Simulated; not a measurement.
## P_B (−2) in a 54-atom cell of BP (F-43m)

How does the lattice of BP (F-43m) respond to P_B at charge −2, and which states lie at the filling edge? The model is a cell of 54 host atoms with 1 B taken out and 1 P put in.

Program: an electronic-structure code. Level of theory: plane-wave PAW DFT, r2SCAN; relaxation and single points of a defect supercell at fixed charge in a uniform background. Results are calculated unless marked as measured.

**1. The starting structure**

The cell holds 54 atoms: 26 B and 28 P. Cell: a = 9.623 Å, b = 9.623 Å, c = 9.623 Å, α = 60.0°, β = 60.0°, γ = 60.0°. It derives from BP (space group F-43m). Nearest the centre at fractional (0.667, 0.333, 0.667): P47 at 0.00 Å, P40 at 1.96 Å, P22 at 1.96 Å, P24 at 1.96 Å, P28 at 1.96 Å, B43 at 3.21 Å, B35 at 3.21 Å, B11 at 3.21 Å. The cell carries charge −2.

As a file:

```xyz
54
Lattice="0.0000 6.8048 6.8048 6.8048 0.0000 6.8048 6.8048 6.8048 0.0000" Properties=species:S:1:pos:R:3 pbc="T T T"
B     0.0000    0.0000    0.0000
P     3.4024    3.4024    3.4024
B     2.2683    2.2683    0.0000
P     5.6707    5.6707    3.4024
B     4.5365    4.5365    0.0000
P     7.9389    7.9389    3.4024
B     2.2683    0.0000    2.2683
P     5.6707    3.4024    5.6707
B     4.5365    2.2683    2.2683
P     7.9389    5.6707    5.6707
B     6.8048    4.5365    2.2683
P    10.2072    7.9389    5.6707
B     4.5365    0.0000    4.5365
P     7.9389    3.4024    7.9389
B     6.8048    2.2683    4.5365
P    10.2072    5.6707    7.9389
B     9.0731    4.5365    4.5365
P    12.4755    7.9389    7.9389
B     0.0000    2.2683    2.2683
P     3.4024    5.6707    5.6707
B     2.2683    4.5365    2.2683
P     5.6707    7.9389    5.6707
B     4.5365    6.8048    2.2683
P     7.9389   10.2072    5.6707
B     2.2683    2.2683    4.5365
P     5.6707    5.6707    7.9389
B     4.5365    4.5365    4.5365
P     7.9389    7.9389    7.9389
B     6.8048    6.8048    4.5365
P    10.2072   10.2072    7.9389
B     4.5365    2.2683    6.8048
P     7.9389    5.6707   10.2072
B     6.8048    4.5365    6.8048
P    10.2072    7.9389   10.2072
B     9.0731    6.8048    6.8048
P    12.4755   10.2072   10.2072
B     0.0000    4.5365    4.5365
P     3.4024    7.9389    7.9389
B     2.2683    6.8048    4.5365
P     5.6707   10.2072    7.9389
B     4.5365    9.0731    4.5365
P     7.9389   12.4755    7.9389
B     2.2683    4.5365    6.8048
P     5.6707    7.9389   10.2072
B     4.5365    6.8048    6.8048
P     7.9389   10.2072   10.2072
P     6.8048    9.0731    6.8048
P    10.2072   12.4755   10.2072
B     4.5365    4.5365    9.0731
P     7.9389    7.9389   12.4755
B     6.8048    6.8048    9.0731
P    10.2072   10.2072   12.4755
B     9.0731    9.0731    9.0731
P    12.4755   12.4755   12.4755
```

The host's dielectric constants go in as inputs: 9.31 for the electrons alone, 9.42 with the ions, computed on the host (DFPT, PBEsol, on the r2SCAN cell), and a cell off the functional's own equilibrium shifts the ionic part.

The cell's shortest repeat is 9.6 Å.

**2. Geometry, r2SCAN**

Each atom starts 0.05 Å or so off its site in a random direction: a symmetric start keeps its symmetry, and would miss off-centre moves and Jahn–Teller distortions. Forces are taken on a 2×2×2 shifted mesh. The cell holds 2 electrons more than the neutral one, with a uniform background that keeps it neutral on the whole.

qm2.relax/input.yaml

```yaml
crystal:
  lattice:
    - [0.0, 2.26826757, 2.26826757]
    - [2.26826757, 0.0, 2.26826757]
    - [2.26826757, 2.26826757, 0.0]
  atoms:
    - { symbol: B, position: [0.0, 0.0, 0.0] }
    - { symbol: P, position: [0.75, 0.75, 0.75] }
  supercell: [3, 3, 3]
  defects: [{ substitution: { at: 46, symbol: P } }]
total_charge: -2
basis:
  ecutwfc: 500
  xc_grid: 2
hamiltonian:
  xc: r2scan
kpoints:
  mp_grid: { grid: [2, 2, 2], shift: [0.5, 0.5, 0.5] }
scf:
  occupations: { method: fixed }
  max_iter: 60
output:
  forces: true
  charged_corrections: { epsilon: 9.31, static_epsilon: 9.42 }
relax:
  f_tol: 0.02
  max_steps: 80
  random_displacement: { amplitude: 0.05, seed: 5100 }
checkpoint:
  write: "../qm2.relax.run"
  compress: false
  write_wavefunctions: true
  write_every: 100000
```

Launch:

```console
> dft run input.yaml --threads 4 --pin off --max-ram 7536MiB --backend cpu --events-out ev --progress --plain --runs-dir out
```

Numbers of over 12 decimals in the logs are rounded to 6 here.

Log:

```text
[... repeated set-up lines and file paths are left out, and long positions are rounded to six places ...]
Engine: dft, aarch64-unknown-linux-gnu
Pseudopotentials: kind: paw
Pseudopotential: B, paw, valence charge 3, recommended cutoff 500 eV (meta_gga), B.paw
Pseudopotential: P, paw, valence charge 5, recommended cutoff 500 eV (meta_gga), P.paw
Functional definition: r2SCAN
  parameter k0 = 0.174
  parameter k1 = 0.065
  parameter a1 = 4.9479
  exchange = r2scan_x(k0 = k0, k1 = k1, a1 = a1)
  correlation = r2scan_c
Crystal: 54 atoms, lattice volume = 630.197 Å³
Basis set: ecut = 500 eV, 16049 PW (Γ), exchange–correlation on 144×144×144 points (8 copies of the dense FFT grid, shifted against one another)
Bands: 164, of which v1, the nominal top of the filled ones, is band 110 counted from 1 (109 counted from 0)
Symmetry: 1 space group operations
k-points: 4 of 8 (time reversal used)
Non-local potential: B, projectors of the file, l = 0: 2, l = 1: 2, l = 2: 1
Non-local potential: P, projectors of the file, l = 0: 2, l = 1: 2, l = 2: 2
PAW form: soft (Blöchl's): semilocal exchange-correlation on the pseudo side does not see the compensation charge
PAW frozen core: B, regenerated for the run's functional (the file was generated under x = pbe(κ = 0.804, μ = 0.219515), c = pbe(β = 0.066725))
PAW frozen core: P, regenerated for the run's functional (the file was generated under x = pbe(κ = 0.804, μ = 0.219515), c = pbe(β = 0.066725))
PAW one-centre angular grid: B, 302 points (default); XC on 160 Gauss nodes
PAW one-centre angular grid: P, 302 points (default); XC on 160 Gauss nodes
Initial density: superposition of atomic densities (neutral atoms scaled as one to the charged cell's electrons: chi_scale 0, normalization atom), corrected by the library's trained network
Initial wavefunctions: pseudopotential atomic-orbital guess
Functional: x = r2scan, c = r2scan; τ floored in thin density (d = 2e-4 eV/Å³)
SCF iter   1: F=—  HF=-25322.498237 eV  |F-HF|=—  |Δ(HF+E_count)|=         —  Δρ=8.18e-3  dr2=1.48e0  dr2_τ=3.55e0  ethr=1.77e-3  ⟨swp⟩=6.8  Hψ=2517  notcnv=0  defer=205
preconditioner: auto → Resta (q_TF=auto, 2.289 Å⁻¹)  ε∞=4.7  [insulator: Δε(μ)=0.080 eV  Ē_g=11.455 eV  n_scr=136 (ndim 8)  ℏωp=21.9 eV  f_vac=0.000  ε∞_Penn≈4.7]
SCF iter   2: F=—  HF=-25323.234377 eV  |F-HF|=—  |Δ(HF+E_count)|=   7.36e-1  Δρ=4.29e-3  dr2=1.24e-1  dr2_τ=6.63e-3  ethr=6.71e-4  ⟨swp⟩=3.8  Hψ=993  notcnv=0  defer=206
SCF iter   3: F=—  HF=-25323.220576 eV  |F-HF|=—  |Δ(HF+E_count)|=   1.38e-2  Δρ=2.20e-3  dr2=3.19e-2  dr2_τ=5.16e-4  ethr=5.63e-5  ⟨swp⟩=2.5  Hψ=796  notcnv=0  defer=208
SCF iter   4: F=—  HF=-25323.216877 eV  |F-HF|=—  |Δ(HF+E_count)|=   3.70e-3  Δρ=2.59e-4  dr2=6.10e-4  dr2_τ=1.04e-4  ethr=1.45e-5  ⟨swp⟩=3.0  Hψ=904  notcnv=0  defer=208
SCF iter   5: F=—  HF=-25323.216719 eV  |F-HF|=—  |Δ(HF+E_count)|=   1.58e-4  Δρ=9.58e-5  dr2=8.78e-5  dr2_τ=6.21e-6  ethr=2.77e-7  ⟨swp⟩=3.8  Hψ=1243  notcnv=0  defer=208
SCF iter   6: F=—  HF=-25323.216736 eV  |F-HF|=—  |Δ(HF+E_count)|=   1.73e-5  Δρ=2.91e-5  dr2=1.48e-5  dr2_τ=4.49e-7  ethr=3.99e-8  ⟨swp⟩=2.2  Hψ=753  notcnv=0  defer=208
SCF iter   7: F=-25323.216736 eV  HF=-25323.216736 eV  |F-HF|=1.41e-7  |Δ(HF+E_count)|=   9.20e-8  Δρ=8.02e-6  dr2=5.82e-7  dr2_τ=4.12e-8  ethr=4.55e-9  ⟨swp⟩=5.8  Hψ=1901  notcnv=0
SCF 1 converged in 7 iterations: F = -25323.216736 eV  dr2 = 5.82e-7
  greatest PAW one-centre occupation: 0.789 electrons in one spin orbital (limit 2), on the P atom at site 46 (counted from 0), in its partial waves of l = 0
relax step   1: F+E_penalty+E_count = -25323.21673609 eV  Δ(F+E_penalty+E_count) = +0.000e0 eV  max|allowed force component| = 3.727e0 eV/Å  Δτ_max = 0.0000 Å  (7 SCF iters, dr2 threshold 1.00e-5 eV, accepted)
[... the SCF cycles and remarks between the steps are left out from here to the last step ...]
relax step   2: F+E_penalty+E_count = -25325.78987275 eV  Δ(F+E_penalty+E_count) = -2.573e0 eV  max|allowed force component| = 1.436e0 eV/Å  Δτ_max = 0.1809 Å  (6 SCF iters, dr2 threshold 1.00e-4 eV, accepted)
relax step   3: F+E_penalty+E_count = -25326.47254189 eV  Δ(F+E_penalty+E_count) = -6.827e-1 eV  max|allowed force component| = 4.643e-1 eV/Å  Δτ_max = 0.1425 Å  (5 SCF iters, dr2 threshold 1.00e-4 eV, accepted)
relax step   4: F+E_penalty+E_count = -25326.40029672 eV  Δ(F+E_penalty+E_count) = +7.225e-2 eV  max|allowed force component| = 6.658e-1 eV/Å  Δτ_max = 0.1413 Å  (7 SCF iters, dr2 threshold 2.25e-5 eV, rejected (line search))
relax step   5: F+E_penalty+E_count = -25326.52209619 eV  Δ(F+E_penalty+E_count) = -4.955e-2 eV  max|allowed force component| = 1.051e-1 eV/Å  Δτ_max = 0.0645 Å  (7 SCF iters, accepted)
relax step   6: F+E_penalty+E_count = -25326.52712465 eV  Δ(F+E_penalty+E_count) = -5.028e-3 eV  max|allowed force component| = 6.422e-2 eV/Å  Δτ_max = 0.0295 Å  (5 SCF iters, dr2 threshold 6.91e-7 eV, accepted)
relax step   7: F+E_penalty+E_count = -25326.52973170 eV  Δ(F+E_penalty+E_count) = -2.607e-3 eV  max|allowed force component| = 3.479e-2 eV/Å  Δτ_max = 0.0258 Å  (6 SCF iters, accepted)
relax step   8: F+E_penalty+E_count = -25326.53052962 eV  Δ(F+E_penalty+E_count) = -7.979e-4 eV  max|allowed force component| = 1.242e-2 eV/Å  Δτ_max = 0.0226 Å  (6 SCF iters, accepted)
SCF iter   1: F=—  HF=-25326.530797 eV  |F-HF|=—  |Δ(HF+E_count)|=         —  Δρ=1.19e-4  dr2=8.91e-5  dr2_τ=4.65e-5  ethr=4.03e-7  ⟨swp⟩=5.8  Hψ=1329  notcnv=0  defer=208
SCF iter   2: F=—  HF=-25326.530597 eV  |F-HF|=—  |Δ(HF+E_count)|=   2.00e-4  Δρ=6.56e-5  dr2=1.91e-5  dr2_τ=2.74e-7  ethr=4.05e-8  ⟨swp⟩=2.8  Hψ=977  notcnv=0  defer=208
SCF iter   3: F=—  HF=-25326.530597 eV  |F-HF|=—  |Δ(HF+E_count)|=   3.71e-7  Δρ=1.53e-5  dr2=1.68e-6  dr2_τ=6.08e-8  ethr=8.68e-9  ⟨swp⟩=2.8  Hψ=857  notcnv=0  defer=208
SCF iter   4: F=-25326.530597 eV  HF=-25326.530597 eV  |F-HF|=1.79e-8  |Δ(HF+E_count)|=   7.96e-8  Δρ=3.19e-6  dr2=5.44e-8  dr2_τ=1.66e-9  ethr=4.55e-11  ⟨swp⟩=4.0  Hψ=2287  notcnv=0
SCF 9 converged in 4 iterations: F = -25326.530597 eV  dr2 = 5.44e-8
relax step   9: F+E_penalty+E_count = -25326.53059722 eV  Δ(F+E_penalty+E_count) = -6.760e-5 eV  max|allowed force component| = 4.719e-3 eV/Å  Δτ_max = 0.0022 Å  (4 SCF iters, accepted)
NSCF: frozen V_eff on 4 k-points
the band table was solved once a step of the walk had ended and its energy, with any forces and stress, was formed, with the checks that follow a solve (3853 applications of the Hamiltonian). They found nothing against the state; [...]
iter 1 solved again at ethr=2.47e-11 eV; its pass at ethr=3.10e-3 eV (dr2=5.44e-8 eV) is discarded
SCF iter   1: F=—  HF=-25326.530597 eV  |F-HF|=—  |Δ(HF+E_count)|=         —  Δρ=3.19e-6  dr2=5.44e-8  dr2_τ=1.66e-9  ethr=2.47e-11  ⟨swp⟩=1.0  Hψ=1828  notcnv=0
SCF iter   2: F=-25326.530597 eV  HF=-25326.530597 eV  |F-HF|=1.00e-8  |Δ(HF+E_count)|=   1.54e-8  Δρ=2.01e-6  dr2=2.06e-8  dr2_τ=2.75e-10  ethr=2.47e-11  ⟨swp⟩=4.0  Hψ=1453  notcnv=0
SCF 10 converged in 2 iterations: F = -25326.530597 eV  dr2 = 2.06e-8
NSCF: frozen V_eff on 4 k-points
the band table was solved once a step of the walk had ended and its energy, with any forces and stress, was formed, with the checks that follow a solve (2431 applications of the Hamiltonian). They found nothing against the state; [...]
SCF converged after 2 iterations
Free energy (F): -25326.530597 eV
Harris-Foulkes:  -25326.530597 eV  (|F-HF|=1.00e-8)
Internal energy: -25326.530597 eV  (E = F + TS)
E sigma→0 (E₀):  -25326.530597 eV
Fermi energy:    11.391085 eV
--- Per-component energies (eV) ---
  E_band       = 565.279294
  E_kinetic    = 3356.266808
  E_local      = -1800.438345  (includes V_loc(G=0)·N_el)
  E_nonlocal   = 1222.679424
  E_hartree    = 463.520511
  E_xc         = -2513.987714
  E_vxc        = -2983.908608  (∫ρ·V_xc dr)
  E_paw        = -18205.100446  (= ΣΔE_a)
  E_vpaw       = -293.302442  (= ΣTr[D̂ρ^β])
  E_aug_tail   = -0.000025  (compensation charges beyond the density's cutoff)
  E_vtau       = 136.941691  (kinetic-family band-sum trace: ∫τ·v_τ [+ j·A + Jᵃ·Aᵃ] dr)
  E_ewald      = -7846.447736
  E_core_change = -3.023074  (= ΣΔE_core)
  E_smearing   = -0.000000  (= −TS)
  E_closure    = 0.000000  (closes the sum)
  E_deformation_potential = -32.857849  (in the stress; not in F)
  Σ components = -25326.530597   (vs F -25326.530597, Δ=0.00e0)
--- Forces (eV/Å), atoms counted from 1 ---
  atom   1  B     -0.00080536    -0.00235725     0.00130056
  atom   2  P      0.00049177     0.00064348     0.00197927
  [... 8 atoms left out ...]
  atom  11  B     -0.00094439     0.00385477     0.00143161
  [... 10 atoms left out ...]
  atom  22  P     -0.00047590    -0.00216663    -0.00072414
  [... 1 atom left out ...]
  atom  24  P      0.00061495     0.00276235    -0.00080358
  atom  25  B     -0.00010035    -0.00022406    -0.00286507
  [... 2 atoms left out ...]
  atom  28  P      0.00106514    -0.00203413     0.00243427
  [... 8 atoms left out ...]
  atom  37  B     -0.00022581     0.00025710    -0.00172189
  [... 2 atoms left out ...]
  atom  40  P      0.00024141     0.00061934     0.00166117
  [... 2 atoms left out ...]
  atom  43  B      0.00191618     0.00335993     0.00054091
  [... 3 atoms left out ...]
  atom  47  P      0.00305024     0.00096188     0.00121699
  [... 5 atoms left out ...]
  atom  53  B      0.00033118    -0.00177766     0.00064587
  [... 1 atom left out ...]
  max |Σ_I F_I| component: 1.51e-3 eV/Å
--- Charged-cell corrections in eV (Makov–Payne, q = -2.000 e, ε = 9.420) ---
  F (periodic)     = -25326.530597  (uncorrected; the corrections below are reported, never added to it)
  E_corr1          = +1.029939  (monopole, q²α_M/2εL)
  F Makov-Payne    = -25325.500658  (F + E_corr1; no measured alignment; for a localised charge, not one spread in a band: unchecked)
  no potential alignment in this run, which stands beside a crystal: run the host's input off dft write-host-input, and read the two finished runs by dft place-levels (neither reads a slab, a wire or a sheet, whose cell leaves a vacuum)
--- Band table (eV) ---
  k-point 0: bands = ["-6.9902", "-5.9751", "-5.4076", "-5.2361", [... 156 left out ...] "15.7772", "15.7780", "16.7361", "16.8385"]
  k-point 1: bands = ["-6.6795", "-6.2818", "-5.9080", "-5.5763", [... 156 left out ...] "15.7567", "15.8743", "15.9017", "15.9282"]
  [... further k-points left out ...]
--- Relaxed structure (9 steps of the walk, 8 accepted, 0 SCFs on fresh bases) ---
  F+E_penalty+E_count = -25326.53059722 eV   max|allowed force component| = 4.719e-3 eV/Å
  atoms:
    - { symbol: B, position: [-5.3672811281343046e-5, 0.000860, -0.000410] }
    - { symbol: P, position: [0.250019, 0.250503, 0.249645] }
    [... 8 atoms left out ...]
    - { symbol: B, position: [0.002913, 0.333875, 0.665523] }
    [... 10 atoms left out ...]
    - { symbol: P, position: [0.569581, 0.238253, 0.569197] }
    [... 1 atom left out ...]
    - { symbol: P, position: [0.574894, 0.243242, 0.940341] }
    - { symbol: B, position: [0.330556, 0.334187, 0.001873] }
    [... 2 atoms left out ...]
    - { symbol: P, position: [0.574780, 0.608379, 0.574398] }
    [... 8 atoms left out ...]
    - { symbol: B, position: [0.666332, -0.001338, 0.001523] }
    [... 2 atoms left out ...]
    - { symbol: P, position: [0.940767, 0.243214, 0.574507] }
    [... 2 atoms left out ...]
    - { symbol: B, position: [0.665915, 0.333861, 0.002527] }
    [... 3 atoms left out ...]
    - { symbol: P, position: [0.671447, 0.333751, 0.671039] }
    [... 5 atoms left out ...]
    - { symbol: B, position: [0.666324, 0.669421, 0.665926] }
    [... 1 atom left out ...]
```

Run time: 4.2 min. Hardware: 4 threads of Arm Neoverse V1, shared host; peak memory 3 GiB.

Step by step:

```csv
step,energy less that of the first step (eV),largest force component (eV/Å)
1,0.0000,3.7274
2,-2.5731,1.4358
3,-3.2558,0.4643
4,-3.1836,0.6658
5,-3.3054,0.1051
6,-3.3104,0.0642
7,-3.3130,0.0348
8,-3.3138,0.0124
9,-3.3139,0.0047
```

Relaxation step 4 was tried and not accepted.

The atoms that moved most (Å, from the sites as typed, ahead of the random displacement, the mean shift of all atoms taken out):

```csv
atom,dx,dy,dz,length
P22,-0.177,-0.184,-0.177,0.310
P28,0.109,-0.113,0.109,0.191
P40,-0.107,0.110,0.115,0.191
P24,0.115,0.109,-0.107,0.191
P47,0.032,0.068,0.032,0.082
B29,0.009,-0.023,-0.021,0.032
B45,-0.020,-0.023,0.009,0.032
B41,-0.020,0.007,-0.020,0.030
```

The largest force component ends at 0.0047 eV/Å, within the tolerance of 0.02 eV/Å. The energy fell by 3.31 eV, counted from the randomly displaced start.

Neighbours of P47 at the end:

```csv
atom,distance (Å)
P24,2.117
P40,2.117
P28,2.160
P22,2.351
B11,3.164
B43,3.164
B53,3.182
B37,3.203
B5,3.204
B9,3.233
B25,3.233
B51,3.257
B35,3.257
```

[end of part 1 of 2]

[Logs are printed without paths, hosts, clocks, repeated set-up lines and the standing remarks that a program may print on its own settings, such as how far it seeks lower states.]

[Hosts, paths, dates, database ids (printed as entryN), source tags and the programs' standing remarks are cut or masked in the printed files.]

[A defect's name tells the site on which it was built; relaxed atoms can leave that site.]

[For some hosts the program warned that the k-mesh of the response run may be too coarse for force constants and the static dielectric constant; such warnings are not shown here.]
